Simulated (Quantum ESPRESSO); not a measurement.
# Carriers in SiO2, part 7 of 8

Wanted: the gap, valleys, effective masses and constant-relaxation-time transport of SiO2.

Quantum ESPRESSO 7.5; DFT PBEsol, scalar-relativistic, plane waves, GBRV ultrasoft pseudopotentials.

So far. Step 4 (Ground state): At this level the gap is 5.57 eV on the k-mesh of the self-consistent run, which can miss the band edges. Step 6 (Bands along a path): On this path the gap is indirect, 5.56 eV, with the valence top between Γ and A and the conduction bottom at Γ. The least direct gap is 5.75 eV. The relaxed cell has a = 5.083, c = 5.562 Å (conventional setting).

## Step 9: Effective masses

Central differences along 13 directions give the curvature at each extremum. Two step lengths are used, which the caption names.

Contents of bands.in:

```
 &control
  verbosity = 'high'
    calculation='bands',
    prefix='x',
    outdir='./tmp',
    pseudo_dir='./pseudo',
 /
 &system
  nbnd = 39
    ibrav=0,
    nat=9,
    ntyp=2,
    ecutwfc=45.0,
    ecutrho=270.0,
    occupations='fixed',
 /
 &electrons
  diago_full_acc = .true.
  diago_thr_init = 1.0d-9
    conv_thr=1.0d-12,
    mixing_beta=0.7,
    electron_maxstep=100,
 /
ATOMIC_SPECIES
 Si     28.0850  Si.upf
 O      15.9990  O.upf
CELL_PARAMETERS angstrom
     5.083132835    0.000000000    0.000000000
    -2.541566417    4.402122166    0.000000000
     0.000000000    0.000000000    5.561551092
ATOMIC_POSITIONS crystal
 Si     0.000000000   0.500000000   0.333333333
 Si     0.500000000   0.500000000   0.666666667
 Si     0.500000000   0.000000000   0.000000000
 O      0.584620672   0.792310336   0.833333333
 O      0.792310336   0.584620672   0.500000000
 O      0.792310336   0.207689664   0.166666667
 O      0.415379328   0.207689664   0.833333333
 O      0.207689664   0.415379328   0.500000000
 O      0.207689664   0.792310336   0.166666667
K_POINTS crystal
 159
   0.000000000  0.000000000  0.000000000 1
   0.006472046 -0.003236023  0.000000000 1
   0.000000000  0.005604956  0.000000000 1
   0.000000000  0.000000000  0.007081187 1
   0.004576427  0.001675089  0.000000000 1
   0.004576427 -0.006251516  0.000000000 1
   0.004576427 -0.002288214  0.005007155 1
   0.004576427 -0.002288214 -0.005007155 1
      [... 151 more points cut here ...]
```

Launch:

```
> OMP_NUM_THREADS=1 mpirun -n 4 pw.x -nk 4 -in bands.in > bands.out
```

What it wrote:

```text
[banner, memory and clock lines left out]
Program PWSCF v.7.5

     Atomic positions and unit cell read from directory:
     ./tmp/x.save/

     Message from routine setup:
     using ibrav=0 with symmetry is DISCOURAGED, use correct ibrav instead

     G-vector sticks info

     bravais-lattice index     =            0
     lattice parameter (alat)  =       9.6057  a.u.
     unit-cell volume          =     839.8197 (a.u.)^3
     number of atoms/cell      =            9
     number of atomic types    =            2
     number of electrons       =        48.00
     number of Kohn-Sham states=           39
     kinetic-energy cutoff     =      45.0000  Ry
     charge density cutoff     =     270.0000  Ry
     Exchange-correlation= SLA  PW   PSX  PSC
                           (   1   4  10   8   0   0   0)

     celldm(1)=   9.605729  celldm(2)=   0.000000  celldm(3)=   0.000000
     celldm(4)=   0.000000  celldm(5)=   0.000000  celldm(6)=   0.000000

     crystal axes: (cart. coord. in units of alat)
               a(1) = (   1.000000   0.000000   0.000000 )
               a(2) = (  -0.500000   0.866025   0.000000 )
               a(3) = (   0.000000   0.000000   1.094119 )

     reciprocal axes: (cart. coord. in units 2 pi/alat)
               b(1) = (  1.000000  0.577350 -0.000000 )
               b(2) = (  0.000000  1.154701  0.000000 )
               b(3) = (  0.000000 -0.000000  0.913978 )

     PseudoPot. # 1 for Si read from file:
     ./pseudo/Si.upf
     Pseudo is Ultrasoft + core correction, Zval =  4.0
     Using radial grid of  899 points,  6 beta functions with:
                l(1) =   0
                l(2) =   0
                l(3) =   1
                l(4) =   1
                l(5) =   2
                l(6) =   2
     Q(r) pseudized with  8 coefficients,  rinner =    0.900   0.900   0.900
                                                       0.900   0.900

     PseudoPot. # 2 for O  read from file:
     ./pseudo/O.upf
     Pseudo is Ultrasoft + core correction, Zval =  6.0
     Using radial grid of  737 points,  5 beta functions with:
                l(1) =   0
                l(2) =   0
                l(3) =   1
                l(4) =   1
                l(5) =   2
     Q(r) pseudized with  8 coefficients,  rinner =    0.900   0.900   0.900
                                                       0.900   0.900

     atomic species   valence    mass     pseudopotential
     Si                4.00    28.08500     Si( 1.00)
     O                 6.00    15.99900     O ( 1.00)

     12 Sym. Ops. (no inversion) found ( 8 have fractional translation)

   Cartesian axes

     site n.     atom                  positions (alat units)
         1        Si     tau(   1) = (  -0.2500000   0.4330127   0.3647063  )
         2        Si     tau(   2) = (   0.2500000   0.4330127   0.7294125  )
         3        Si     tau(   3) = (   0.5000000   0.0000000   0.0000000  )
         4        O      tau(   4) = (   0.1884655   0.6861609   0.9117656  )
         5        O      tau(   5) = (   0.5000000   0.5062964   0.5470594  )
         6        O      tau(   6) = (   0.6884655   0.1798645   0.1823531  )
         7        O      tau(   7) = (   0.3115345   0.1798645   0.9117656  )
         8        O      tau(   8) = (   0.0000000   0.3597291   0.5470594  )
         9        O      tau(   9) = (  -0.1884655   0.6861609   0.1823531  )

   Crystallographic axes

     site n.     atom                  positions (cryst. coord.)
         1        Si     tau(   1) = (  0.0000000  0.5000000  0.3333333  )
         2        Si     tau(   2) = (  0.5000000  0.5000000  0.6666667  )
         3        Si     tau(   3) = (  0.5000000  0.0000000  0.0000000  )
         4        O      tau(   4) = (  0.5846207  0.7923103  0.8333333  )
         5        O      tau(   5) = (  0.7923103  0.5846207  0.5000000  )
         6        O      tau(   6) = (  0.7923103  0.2076897  0.1666667  )
         7        O      tau(   7) = (  0.4153793  0.2076897  0.8333333  )
         8        O      tau(   8) = (  0.2076897  0.4153793  0.5000000  )
         9        O      tau(   9) = (  0.2076897  0.7923103  0.1666667  )

     number of k points=   159
                       cart. coord. in units 2pi/alat
        k(    1) = (   0.0000000   0.0000000   0.0000000), wk =   0.0125786
        k(    2) = (   0.0064720  -0.0000000   0.0000000), wk =   0.0125786
        k(    3) = (   0.0000000   0.0064720   0.0000000), wk =   0.0125786
        k(    4) = (   0.0000000   0.0000000   0.0064720), wk =   0.0125786
        k(    5) = (   0.0045764   0.0045764   0.0000000), wk =   0.0125786
        k(    6) = (   0.0045764  -0.0045764   0.0000000), wk =   0.0125786
        [...]

                       cryst. coord.
        k(    1) = (   0.0000000   0.0000000   0.0000000), wk =   0.0125786
        k(    2) = (   0.0064720  -0.0032360   0.0000000), wk =   0.0125786
        k(    3) = (   0.0000000   0.0056050   0.0000000), wk =   0.0125786
        k(    4) = (   0.0000000   0.0000000   0.0070812), wk =   0.0125786
        k(    5) = (   0.0045764   0.0016751   0.0000000), wk =   0.0125786
        k(    6) = (   0.0045764  -0.0062515   0.0000000), wk =   0.0125786
        [...]

     Dense  grid:    63013 G-vectors     FFT dimensions: (  54,  54,  60)

     Smooth grid:    34335 G-vectors     FFT dimensions: (  45,  45,  45)

     Dynamical RAM for                 wfc:       2.55 MB

     Dynamical RAM for     wfc (w. buffer):       2.55 MB

     Dynamical RAM for           str. fact:       1.92 MB

     Dynamical RAM for           local pot:       0.00 MB

     Dynamical RAM for          nlocal pot:       8.62 MB

     Dynamical RAM for                qrad:       2.64 MB

     Dynamical RAM for          rho,v,vnew:       6.89 MB

     Dynamical RAM for           G-vectors:       3.87 MB

     Dynamical RAM for          h,s,v(r/c):       0.28 MB

     Dynamical RAM for          <psi|beta>:       0.08 MB

     Dynamical RAM for                 psi:       5.10 MB

     Dynamical RAM for                hpsi:       5.10 MB

     Dynamical RAM for                spsi:       5.10 MB

     Dynamical RAM for      wfcinit/wfcrot:       5.13 MB

     Dynamical RAM for           addusdens:      46.87 MB

     Check: negative core charge=   -0.000002

     The potential is recalculated from file :
     ./tmp/x.save/charge-density

     Starting wfcs are   36 randomized atomic wfcs +    3 random wfcs

     Band Structure Calculation
     Davidson diagonalization with overlap

     Computing kpt #:     1  of    40 on this pool

     Computing kpt #:     2  of    40 on this pool

     Computing kpt #:     3  of    40 on this pool

     Computing kpt #:     4  of    40 on this pool

     Computing kpt #:     5  of    40 on this pool

     Computing kpt #:     6  of    40 on this pool

     Computing kpt #:     7  of    40 on this pool

     Computing kpt #:     8  of    40 on this pool

     Computing kpt #:     9  of    40 on this pool

     Computing kpt #:    10  of    40 on this pool

     Computing kpt #:    11  of    40 on this pool

     Computing kpt #:    12  of    40 on this pool

     Computing kpt #:    13  of    40 on this pool

     Computing kpt #:    14  of    40 on this pool

     Computing kpt #:    15  of    40 on this pool

     Computing kpt #:    16  of    40 on this pool

[...]
Computing kpt #:    33  of    40 on this pool

     Computing kpt #:    34  of    40 on this pool

     Computing kpt #:    35  of    40 on this pool

     Computing kpt #:    36  of    40 on this pool

     Computing kpt #:    37  of    40 on this pool

     Computing kpt #:    38  of    40 on this pool

     Computing kpt #:    39  of    40 on this pool

     Computing kpt #:    40  of    40 on this pool

     ethr =  1.00E-09,  avg # of iterations = 32.9

     End of band structure calculation

          k = 0.0000 0.0000 0.0000 (  4301 PWs)   bands (ev):

   -17.6073 -16.1500 -16.1500 -15.5407 -15.5128 -15.5128  -6.8843  -6.8843
    -4.0910  -3.7666  -3.6708  -3.6708  -1.2374  -1.1838  -1.1838  -0.9079
    -0.0592  -0.0515  -0.0515   0.6560   0.6560   1.1881   1.1881   1.4644
     7.2112  10.4558  10.4558  10.7153  10.7153  11.5336  12.4821  13.6820
    14.5416  14.5416  14.9169  14.9169  15.2678  15.2678  15.2988

          k = 0.0065-0.0000 0.0000 (  4301 PWs)   bands (ev):

   -17.6072 -16.1501 -16.1500 -15.5407 -15.5129 -15.5128  -6.8843  -6.8841
    -4.0910  -3.7670  -3.6709  -3.6702  -1.2373  -1.1842  -1.1837  -0.9074
    -0.0593  -0.0518  -0.0515   0.6558   0.6559   1.1883   1.1884   1.4642
     7.2116  10.4557  10.4559  10.7154  10.7157  11.5340  12.4816  13.6812
    14.5414  14.5422  14.9171  14.9171  15.2676  15.2676  15.2986

          k = 0.0000 0.0065 0.0000 (  4301 PWs)   bands (ev):

   -17.6072 -16.1501 -16.1500 -15.5407 -15.5129 -15.5128  -6.8843  -6.8841
    -4.0910  -3.7670  -3.6709  -3.6702  -1.2373  -1.1842  -1.1837  -0.9074
    -0.0593  -0.0518  -0.0515   0.6558   0.6559   1.1883   1.1884   1.4642
     7.2116  10.4557  10.4559  10.7154  10.7157  11.5340  12.4816  13.6812
    14.5414  14.5422  14.9171  14.9171  15.2676  15.2676  15.2986

          k = 0.0000 0.0000 0.0065 (  4295 PWs)   bands (ev):

   -17.6072 -16.1652 -16.1349 -15.5407 -15.5129 -15.5128  -6.9135  -6.8549
    -4.0911  -3.7668  -3.6838  -3.6577  -1.2373  -1.1889  -1.1786  -0.9078
    -0.0594  -0.0527  -0.0505   0.6388   0.6731   1.1737   1.2025   1.4644
     7.2116  10.4514  10.4598  10.7038  10.7273  11.5339  12.4820  13.6817
    14.5342  14.5480  14.8978  14.9353  15.2587  15.2766  15.2988

     [... levels at further points cut ...]
          k = 0.0374-0.6147-0.0374 (  4302 PWs)   bands (ev):

   -17.1683 -16.7073 -16.1373 -15.5382 -15.5369 -15.5302  -7.0439  -5.9524
    -4.3806  -4.0595  -3.8802  -3.0361  -1.4449  -1.3475  -0.8708  -0.7175
    -0.4477  -0.3818  -0.0132   0.4380   0.5218   0.6946   1.2981   1.6351
     9.2154  10.1117  11.0577  11.1214  11.2376  11.6263  12.3518  13.1002
    13.3035  13.6474  13.7747  14.5352  14.7604  14.9114  15.5582

     XML data file, pseudopotentials, collected wavefunctions
```

The job ended after 1.8 min (4 MPI ranks of Arm Neoverse V1, shared host; peak memory 0.11 GiB; 7.3 min of CPU time).

This step gave:

```
gap                             : 5.556 eV
least direct gap at the extrema : 5.747 eV
```

Principal masses from central differences at 0.008 and 0.03 1/Å; none where several bands meet, where no mass tensor could be fitted or where the gap at the point is too small for a parabola; 0.04 and 0.08 1/Å away from Γ, extrapolated to zero step, since the plane-wave count jumps with k. Band extrema:

| band | point | k1 | k2 | k3 | valleys in the zone | degeneracy | E - E_VBM (eV) | direct gap there (eV) | m1 (m_e) | m2 (m_e) | m3 (m_e) | DOS mass of one valley (m_e) | conductivity mass (m_e) | non-parabolicity (1/eV) |
| --- | --- | --- | --- | --- | --- | --- | --- | --- | --- | --- | --- | --- | --- | --- |
| conduction | Γ | 0 | 0 | 0 | 1 | 1 | 5.556 | 5.747 | 0.511 | 0.528 | 0.528 | 0.522 | 0.522 | - |
| valence | Γ-A 0.85 | 0 | 0 | 0.4233 | 2 | 1 | 0 | 6.958 | 2.23 | 3.07 | 3.08 | 2.76 | 2.73 | - |
| valence | M | 0 | 0.5 | 0 | 3 | 1 | -0.0103 | 7.595 | 1.73 | 2.58 | 3.45 | 2.49 | 2.39 | - |

Cartesian directions of the cell. Directional masses, by row:

| band | point | branch from the edge | offset from the edge (eV) | m along 100 (m_e) | m along 010 (m_e) | m along 001 (m_e) | m along 110 (m_e) | m along 101 (m_e) | m along 011 (m_e) | m along 111 (m_e) |
| --- | --- | --- | --- | --- | --- | --- | --- | --- | --- | --- |
| conduction | Γ | 1 | 0 | 0.528 | 0.528 | 0.511 | 0.528 | 0.519 | 0.519 | 0.522 |
| valence | Γ-A 0.85 | 1 | 0 | 3.08 | 3.07 | 2.23 | 3.07 | 2.59 | 2.58 | 2.73 |
| valence | Γ-A 0.85 | 2 | 0.0401 | 1.55 | 1.55 | 6.48 | 1.55 | 2.51 | 2.51 | 2.08 |
| valence | M | 1 | 0 | 3.45 | 2.59 | 1.72 | 2.95 | 2.3 | 2.07 | 2.38 |

Band alignment, in eV, zero at the valence-band maximum:

|  | energy (eV) |
| --- | --- |
| conduction Γ | 5.56 |
| valence Γ-A 0.85 | 0.00 |
| valence Γ-A 0.85 | -0.04 |
| valence M | -0.01 |

The refined gap is 5.556 eV, 10 meV under the value on the ground-state mesh, which misses an extremum.

(Continued in part 8 of 8.)

[Launcher and loader lines and one remark on files are left out of these logs.]

[Logs are printed without paths, hosts, clocks, repeated set-up lines and the standing remarks that a program may print on its own settings, such as how far it seeks lower states.]

[Hosts, paths, dates, database ids (printed as entryN), source tags and the programs' standing remarks are cut or masked in the printed files.]
